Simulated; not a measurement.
# BP (F-43m): H_i (antibonding, by P), q = 0, part 2 of 2

Wanted: the geometry of H_i (antibonding, by P) at charge 0 in BP (F-43m), and the states that it brings. We take a cell of 54 host atoms with 1 H put in.

Plane-wave PAW DFT, r2SCAN; relaxation and single points of a defect supercell.

So far: The starting structure; Geometry, r2SCAN.

## (3) Single point on the relaxed structure

Level of this step: plane-wave PAW DFT, r2SCAN; single point of a neutral defect supercell on the structure relaxed with r2SCAN; PAW set soft_1.

This run also reports how far each state near the gap is spread, and the spin density at the nuclei.

File q0_M1.point/input.yaml:

```yaml
crystal:
  checkpoint: "../q0_M1.relax.run"
  host: checkpoint
basis:
  ecutwfc: 500
  xc_grid: 2
hamiltonian:
  xc: r2scan
  pseudopotentials: { kind: paw, paw: { folder: soft_1 } }
kpoints:
  mp_grid: { grid: [2, 2, 2], shift: [0.5, 0.5, 0.5] }
magnetization:
  spin_polarized: true
  initial_magnetization: 1
  spin_locking: { lock_magnetization: hard }
scf:
  occupations: { method: fixed }
  max_iter: 60
output:
  forces: true
  eigenvalues: true
  charged_corrections:
    epsilon: 9.31
    static_epsilon: 9.42
    defect_position: [0.189277, 0.522611, 0.522611]
  eigenstates: { localisation: true }
  populations: true
  efg: {}
checkpoint:
  read: "../q0_M1.relax.run"
  write: "../q0_M1.point.run"
  compress: false
  write_wavefunctions: false
  write_every: 100000
```

The run is started by

```
$ dft run input.yaml --threads 4 --pin off --max-ram 7536MiB --backend cpu --events-out ev --progress --plain --runs-dir out
```

Numbers of over 12 decimals in the logs are rounded to 6 here.

The log of the run:

```text
[...]
Warning: at least one further symmetry operation maps every atom of the structure, as the run holds it, onto an atom to within 2.36e-5 (fractional), and is not used: no operation is sought that the atoms, as the run holds them, miss by more than 2.00e-5, [...]
[...]
crystal.checkpoint: the structure is that of <dir>, a `relax` run, at its step 7: its result, under r2scan at a charge of 0 e; 55 atoms read, 0 with a starting moment; crystal.structure_sha256 for this input is
[...]
Crystal: 55 atoms, lattice volume = 630.129 Å³
Basis set: ecut = 500 eV, 16049 PW (Γ), exchange–correlation on 144×144×144 points (8 copies of the dense FFT grid, shifted against one another)
Bands: 164, of which v1, the nominal top of the filled ones, is band 109 counted from 1 (108 counted from 0)
Symmetry: 1 space group operations
[...]
k-points: 4 of 8 (time reversal used)
[...]
Stability of the state it starts from, as read at its close in the collinear treatment: not read, because the mixer in use, unlike msr1, does not test its closes by its own steps (another_mixer); its run was given moments
Starting moments: Σ|m| = 1 μB on 55 of 55 sites; this step starts from the density that it was given
[...]
SCF iter   1: F=—  HF=-24763.563380 eV  |F-HF|=—  |Δ(HF+E_count)|=         —  Δρ=6.82e-7 (↑6.54e-7 ↓6.82e-7)  dr2=6.06e-9  dr2_τ=5.51e-11  dr2_m=7.38e-12  M=1.000 μB ∫|m|=1.172 μB  β_m=1.20  ethr=8.82e-12  ⟨swp⟩=3.9  Hψ=3086  notcnv=0
[...]
SCF iter   2: F=-24763.563380 eV  HF=-24763.563380 eV  |F-HF|=4.49e-9  |Δ(HF+E_count)|=   3.98e-9  Δρ=5.06e-7 (↑4.99e-7 ↓5.06e-7)  dr2=3.34e-9  dr2_τ=3.11e-11  dr2_m=8.30e-13  M=1.000 μB ∫|m|=1.172 μB  ethr=2.79e-12  ⟨swp⟩=2.0  Hψ=2210  notcnv=0
SCF 1 converged in 2 iterations: F = -24763.563380 eV  dr2 = 3.34e-9
[...]
this state was not tested for a lower state beside it, because the mixer in use, unlike msr1, does not test its closes by its own steps (another_mixer; see scf.mixing.algorithm and scf.lower_state_search)
SCF converged after 2 iterations
Magnetization: 1.0000 μB (109.0000 up, 108.0000 down)
Absolute magnetization: 1.1747 μB (∫|ρ↑−ρ↓|, with the PAW one-centre terms)
[...]
Per-site moments (μB) at R_I (Å): [(0.00125565, 0.809403), (0.00171539, 0.808014), (0.00235169, 0.810387), [... 52 left out ...]
Free energy (F): -24763.563380 eV
[...]
Internal energy: -24763.563380 eV  (E = F + TS)
E sigma→0 (E₀):  -24763.563380 eV
Fermi energy:    9.027395 (↑ 9.004705, ↓ 9.027395) eV
[...]
--- Forces (eV/Å), atoms counted from 1 ---
  atom   1  B     -0.00057121    -0.00165161    -0.00207253
  atom   2  P      0.00068112     0.00257912     0.00252549
  [... 1 atom left out ...]
  atom   4  P     -0.00056689     0.00519233    -0.00247690
  [... 3 atoms left out ...]
  atom   8  P     -0.00113889     0.00102934     0.00476481
  [... 1 atom left out ...]
  atom  10  P     -0.00703701    -0.00631848    -0.00655204
  [... 4 atoms left out ...]
  atom  15  B     -0.00259774    -0.00347240    -0.00317681
  [... 1 atom left out ...]
  atom  17  B      0.00662266    -0.00137262    -0.00230352
  [... 9 atoms left out ...]
  atom  27  B     -0.00161231    -0.00184487    -0.00054105
  [... 1 atom left out ...]
  atom  29  B     -0.00286768     0.00579934    -0.00053206
  [... 3 atoms left out ...]
  atom  33  B     -0.00302074    -0.00162166     0.00570299
  [... 12 atoms left out ...]
  atom  46  P      0.00485560    -0.00133332    -0.00149839
  [... 8 atoms left out ...]
  atom  55  H     -0.00205051    -0.00169347    -0.00203147
  max |Σ_I F_I| component: 1.05e-2 eV/Å
--- PAW observables at the nuclei: V_zz in 10²¹ V/m², potentials from the cell's mean, atoms counted from 1 ---
  [... 6 lines on atoms farther from the defect left out ...]
  atom   4  P  V_zz =    +0.532225   η = 0.4468   by run symmetry: allowed
            electrostatic potential = -1495.073717 V   contact ρ = 16084.534005 e/Å³   contact ρ_s (e/Å³): all electrons +0.420478, valence +0.427366
  [... 6 lines on atoms farther from the defect left out ...]
  atom   8  P  V_zz =    +0.531309   η = 0.4491   by run symmetry: allowed
[...]
atom  10  P  V_zz =    +0.900027   η = 0.0004   by run symmetry: allowed
[...]
atom  15  B  V_zz =    -0.092970   η = 0.1939   by run symmetry: allowed
[...]
atom  17  B  V_zz =    -0.140839   η = 0.3251   by run symmetry: allowed
[...]
atom  27  B  V_zz =    -0.092910   η = 0.1876   by run symmetry: allowed
[...]
atom  29  B  V_zz =    -0.140752   η = 0.3250   by run symmetry: allowed
[...]
atom  33  B  V_zz =    -0.140943   η = 0.3266   by run symmetry: allowed
[...]
atom  46  P  V_zz =    +0.533413   η = 0.4461   by run symmetry: allowed
[...]
atom  55  H  V_zz =    +0.032770   η = 0.0111   by run symmetry: allowed
[...]
--- Band table (eV; the first three rows and the last of 8) ---
[...]
[... further k-points left out ...]
--- Löwdin populations: 55 sites ---
  site symbol       q [e]    m [muB]
     0      B      3.6357     0.0030
     1      P      4.2964     0.0022
  [... 1 atom left out ...]
     3      P      4.3113    -0.0151
  [... 3 atoms left out ...]
     7      P      4.3112    -0.0151
  [... 1 atom left out ...]
     9      P      4.3117    -0.0186
  [... 4 atoms left out ...]
    14      B      3.6287     0.0284
  [... 1 atom left out ...]
    16      B      3.6276     0.0336
  [... 9 atoms left out ...]
    26      B      3.6287     0.0284
  [... 1 atom left out ...]
    28      B      3.6276     0.0336
  [... 3 atoms left out ...]
    32      B      3.6276     0.0336
  [... 12 atoms left out ...]
    45      P      4.3112    -0.0151
  [... 8 atoms left out ...]
    54      H      0.9657     0.5123
  spilling = 0.008322 (of n_electrons = 217.000000)
```

The job ended after 43 s (4 threads of Arm Neoverse V2, shared host; peak memory 3 GiB; 2.8 min of CPU time).

From eigenstates.tsv, first k-point; energies on the run's zero. The participation number counts the atoms that a state is spread over, of 55; bands count from 0.

| spin | band | energy (eV) | occupation | participation | largest share on | share |
| --- | --- | --- | --- | --- | --- | --- |
| down | 102 | 7.698 | 1.00 | 47.0 | B21 | 0.03 |
| down | 103 | 8.064 | 1.00 | 54.3 | B31 | 0.02 |
| down | 104 | 8.064 | 1.00 | 54.2 | B23 | 0.02 |
| down | 105 | 8.250 | 1.00 | 54.2 | B35 | 0.02 |
| down | 106 | 9.027 | 1.00 | 54.0 | B31 | 0.02 |
| down | 107 | 9.027 | 1.00 | 54.0 | B23 | 0.02 |
| down | 108 | 9.614 | 0.00 | 9.7 | H55 | 0.29 |
| down | 109 | 11.067 | 0.00 | 54.2 | P38 | 0.02 |
| down | 110 | 11.067 | 0.00 | 54.2 | P38 | 0.02 |
| down | 111 | 11.218 | 0.00 | 51.2 | P38 | 0.03 |
| down | 112 | 11.416 | 0.00 | 51.5 | P14 | 0.03 |
| up | 103 | 8.044 | 1.00 | 54.3 | B31 | 0.02 |
| up | 104 | 8.044 | 1.00 | 54.3 | B23 | 0.02 |
| up | 105 | 8.195 | 1.00 | 44.6 | H55 | 0.06 |
| up | 106 | 8.354 | 1.00 | 15.2 | H55 | 0.22 |
| up | 107 | 9.005 | 1.00 | 53.9 | B31 | 0.02 |
| up | 108 | 9.005 | 1.00 | 53.9 | B23 | 0.02 |
| up | 109 | 11.052 | 0.00 | 54.2 | P38 | 0.02 |
| up | 110 | 11.052 | 0.00 | 54.2 | P38 | 0.02 |
| up | 111 | 11.184 | 0.00 | 51.5 | P38 | 0.03 |
| up | 112 | 11.399 | 0.00 | 51.5 | P14 | 0.03 |
| up | 113 | 11.399 | 0.00 | 51.5 | P6 | 0.03 |

Under r2SCAN at the first k-point of a 2×2×2 shifted mesh, the highest filled state is spin down, spread over 54 of 55 atoms, and the lowest empty one, 0.59 eV above it, is spin down, spread over 10 of 55 atoms.

Löwdin populations of the atoms near the centre, and their excess over far atoms of the same element, which can also hold differences between inequivalent host sites (the log counts sites from 0):

| atom | distance from the centre (Å) | electrons | excess |
| --- | --- | --- | --- |
| H55 | 0.49 | 0.966 | - |
| P10 | 1.44 | 4.312 | 0.013 |
| B33 | 2.03 | 3.628 | -0.008 |
| B17 | 2.03 | 3.628 | -0.008 |
| B29 | 2.04 | 3.628 | -0.008 |
| P8 | 2.19 | 4.311 | 0.013 |
| P46 | 2.19 | 4.311 | 0.013 |
| P4 | 2.20 | 4.311 | 0.013 |

The largest moments in the atoms' spheres: H55 0.39, B35 0.03, B53 0.03, B31 0.03, B23 0.03, B17 0.02 μB.

Contact couplings A = (2/3) μ0 ge μB gN μN ρs / (2S h), for each element's most abundant magnetic isotope:

| atom | isotope | distance from the centre (Å) | contact spin density (e/Å³) | A (MHz) |
| --- | --- | --- | --- | --- |
| H55 | 1H | 0.49 | 1.50 | 993.9 |
| P46 | 31P | 2.19 | 0.421 | 113.0 |
| P8 | 31P | 2.19 | 0.421 | 113.0 |
| P4 | 31P | 2.20 | 0.420 | 112.8 |
| P10 | 31P | 1.44 | 0.371 | 99.6 |
| B35 | 11B | 3.42 | 0.188 | 40.0 |
| B53 | 11B | 4.14 | 0.179 | 38.1 |
| B23 | 11B | 4.14 | 0.179 | 38.1 |
| B31 | 11B | 4.14 | 0.179 | 38.1 |
| B17 | 11B | 2.03 | 0.151 | 32.1 |

## (4) Another attempt

The same state is set up once more, with less care.

File q0_M1.try0/input.yaml:

```yaml
crystal:
  lattice:
    - [0.0, 6.80455623, 6.80455623]
    - [6.80455623, 0.0, 6.80455623]
    - [6.80455623, 6.80455623, 0.0]
  atoms:
    - { symbol: B, position: [0.00083293, 2.187e-05, 0.00086316] }
    - { symbol: P, position: [0.25083868, 0.24978286, 0.2506249] }
[... 1 atom line left out ...]
    - { symbol: P, position: [0.25085549, 0.24976744, 0.58426975] }
[... 3 atom lines left out ...]
    - { symbol: P, position: [0.25084906, 0.58344495, 0.25059107] }
[... 1 atom line left out ...]
    - { symbol: P, position: [0.25076006, 0.58335182, 0.58418938] }
    - { symbol: B, position: [-0.00043621, 0.33215577, 0.66882867] }
[... 3 atom lines left out ...]
    - { symbol: B, position: [-0.00042671, 0.66798581, 0.33299573] }
[... 1 atom line left out ...]
    - { symbol: B, position: [-0.00066406, 0.66810989, 0.66894487] }
[... 9 atom lines left out ...]
    - { symbol: B, position: [0.33539866, 0.33215333, 0.33299166] }
[... 1 atom line left out ...]
    - { symbol: B, position: [0.33551951, 0.33192187, 0.6689522] }
[... 3 atom lines left out ...]
    - { symbol: B, position: [0.33552281, 0.66811048, 0.33276113] }
[... 1 atom line left out ...]
    - { symbol: B, position: [0.33448214, 0.66706924, 0.66791346] }
[... 10 atom lines left out ...]
    - { symbol: P, position: [0.91717477, 0.58343845, 0.58427941] }
[... 8 atom lines left out ...]
    - { symbol: H, position: [0.16855057, 0.5011939, 0.50199243] }
  host:
    repeats: [3, 3, 3]
    atoms:
      - { symbol: B, position: [0.0, 0.0, 0.0] }
      - { symbol: P, position: [0.75, 0.75, 0.75] }
basis:
  ecutwfc: 500
  xc_grid: 2
hamiltonian:
  xc: r2scan
  pseudopotentials: { kind: paw, paw: { folder: soft_1 } }
kpoints:
  mp_grid: { grid: [2, 2, 2], shift: [0.5, 0.5, 0.5] }
magnetization:
  spin_polarized: true
  initial_magnetization: 1
  spin_locking: { lock_magnetization: hard }
scf:
  occupations: { method: fermi_dirac, width: 1.0 }
  max_iter: 100
output:
  forces: true
  eigenvalues: true
  charged_corrections:
    epsilon: 9.31
    static_epsilon: 9.42
    defect_position: [0.189277, 0.522611, 0.522611]
```

The log of the run:

```text
[...]
band count auto-derived: 235 (N_el = 217.0; filled up to band 109; 164 by the electrons, moments and atoms)
[...]
Crystal: 55 atoms, lattice volume = 630.129 Å³
Basis set: ecut = 500 eV, 16049 PW (Γ), exchange–correlation on 144×144×144 points (8 copies of the dense FFT grid, shifted against one another)
Bands: 235, of which v1, the nominal top of the filled ones, is band 109 counted from 1 (108 counted from 0)
Symmetry: 1 space group operations
[...]
k-points: 4 of 8 (time reversal used)
[...]
Starting moments: Σ|m| = 1 μB on 55 of 55 sites
[...]
SCF iter   1: F=—  HF=-24781.760922 eV  |F-HF|=—  |Δ(HF+E_count)|=         —  Δρ=4.04e-2 (↑4.04e-2 ↓4.02e-2)  dr2=4.36e1  dr2_τ=1.34e0  dr2_m=3.39e-4  M=1.000 μB ∫|m|=1.000 μB  β_m=1.20  ethr=3.10e-3  ⟨swp⟩=12.4  Hψ=12872  notcnv=0
[...]
spin=Collinear: Kerker preconditioning applied to the charge; magnetization (m = ρ↑ − ρ↓) channel mixes plain (no charge-response kernel on spin).
SCF iter   2: F=—  HF=-24776.954936 eV  |F-HF|=—  |Δ(HF+E_count)|=    4.81e0  Δρ=2.95e-2 (↑2.95e-2 ↓2.95e-2)  dr2=2.28e1  dr2_τ=4.15e-2  dr2_m=5.37e-5  M=1.000 μB ∫|m|=1.000 μB  β_m=1.20  ethr=3.10e-3  ⟨swp⟩=2.0  Hψ=2827  notcnv=0  κ⁻¹=1.0e0(r=1)
[...]
SCF iter  14: F=-24773.148359 eV  HF=-24773.148359 eV  |F-HF|=1.13e-7  |Δ(HF+E_count)|=   3.69e-8  Δρ=8.05e-7 (↑8.05e-7 ↓7.82e-7)  dr2=1.02e-8  dr2_τ=3.50e-10  dr2_m=9.85e-11  M=1.000 μB ∫|m|=1.000 μB  ethr=1.09e-11  ⟨swp⟩=4.0  Hψ=3732  notcnv=0
SCF 1 converged in 14 iterations: F = -24773.148359 eV  dr2 = 1.02e-8
[...]
SCF converged after 14 iterations
Magnetization: 1.0000 μB (109.0000 up, 108.0000 down)
Absolute magnetization: 1.0000 μB (∫|ρ↑−ρ↓|, with the PAW one-centre terms)
[...]
Per-site moments (μB) at R_I (Å): [(0.00855693, 0.809403), (0.00687448, 0.808014), (0.00851443, 0.810387), [... 52 left out ...]
Free energy (F): -24773.148359 eV
[...]
Internal energy: -24742.601823 eV  (E = F + TS)
E sigma→0 (E₀):  -24757.875091 eV
Entropy (-TS):   -30.546536 eV (-555.392 meV/atom)
Fermi energy:    9.685038 (↑ 9.911240, ↓ 9.685038) eV
[...]
--- Forces (eV/Å), atoms counted from 1 ---
  atom   1  B     -0.00161703    -0.00560971    -0.00590977
  atom   2  P      0.00682324     0.01419996     0.01423644
  [... 1 atom left out ...]
  atom   4  P      0.16458797    -0.14344619     0.16297438
  [... 3 atoms left out ...]
  atom   8  P      0.16414765     0.16589572    -0.14380282
  [... 1 atom left out ...]
  atom  10  P     -0.16184173    -0.16128972    -0.16135065
  [... 4 atoms left out ...]
  atom  15  B     -0.00935140    -0.10723713    -0.00991488
  [... 1 atom left out ...]
  atom  17  B      0.10535063    -0.00300614    -0.00382658
  [... 9 atoms left out ...]
  atom  27  B     -0.10562201    -0.00870601    -0.00764682
  [... 1 atom left out ...]
  atom  29  B     -0.00427750     0.10463824    -0.00230416
  [... 3 atoms left out ...]
  atom  33  B     -0.00442120    -0.00315818     0.10453534
  [... 12 atoms left out ...]
  atom  46  P     -0.14383131     0.16388203     0.16391741
  [... 8 atoms left out ...]
  atom  55  H     -0.01537117    -0.01480729    -0.01530940
  max |Σ_I F_I| component: 8.28e-3 eV/Å
--- Band table (eV; the first three rows and the last of 8) ---
[...]
[... further k-points left out ...]
```

Elapsed: 2.4 min, on 4 threads; peak memory 4.3 GiB; 9.3 min of CPU time.

The run finished. A setting was moved off its sound value on purpose, so it serves as a test and not as the result.

The fault put into the input: a smearing of electronvolts.

What was changed: scf.occupations = {"method": "fermi_dirac", "width": 1.0} (was {"method": "fixed"}).

Its energy stands 9.585 eV below that of the sound run, in free energy, which holds the smearing's entropy term.

From the caveats of place-levels on the r2SCAN run of this state at a 2×2×2 shifted mesh, each cut to its opening words:

- charge 0 (1 μB): flagged: stability check not made

## (5) Outcome

| Item | Value |
| --- | --- |
| charge | 0 |
| total moment | 1.00 μB, locked in the input |
| energy gained in the first finished relaxation of this state as set up | 1.71 eV, from the start as set up |
| largest displacement from the places given at the start | 0.50 Å |
| neighbours of H55 | P 1.94, P 1.98, P 1.98, P 1.98, B 2.27, B 2.27, B 2.27, B 2.30, B 2.30, B 2.30 Å |
| highest filled state at the first k-point | spin down, spread over 54 of 55 atoms |
| lowest empty state at the first k-point | 0.59 eV above it, spin down, spread over 10 of 55 atoms |
| largest moment in an atom's sphere | 0.39 μB on H55 |
| largest contact hyperfine coupling | 994 MHz (1H, H55) |

At charge 0 the cell relaxes by 1.71 eV from its start (a figure that depends in part on that start) in its first finished relaxation; after the last one (r2SCAN) atoms stand up to 0.50 Å from the places given at the start; at the first k-point the highest filled state is spread over 54 of 55 atoms and the lowest empty one lies 0.59 eV above it. place-levels (r2SCAN) holds charge 0 at 1 μB, and puts (+1/0) at 0.90 eV (no change of the lowest state) and (0/−1) at 0.69 eV (no change of the lowest state) above the valence top, with a gap of 1.41 eV. The energy fell by 1.710 eV from the randomly displaced start; against the sites as typed, H55 ends farthest off, by 0.50 Å, once the mean shift is taken out. Limits: r2SCAN makes the gap too small and tends to spread out bound carriers.

[Logs are printed without paths, hosts, clocks, repeated set-up lines and the standing remarks that a program may print on its own settings, such as how far it seeks lower states.]

[Hosts, paths, dates, database ids (printed as entryN), source tags and the programs' standing remarks are cut or masked in the printed files.]

[A defect's name tells the site on which it was built; relaxed atoms can leave that site.]

[For some hosts the program warned that the k-mesh of the response run may be too coarse for force constants and the static dielectric constant; such warnings are not shown here.]
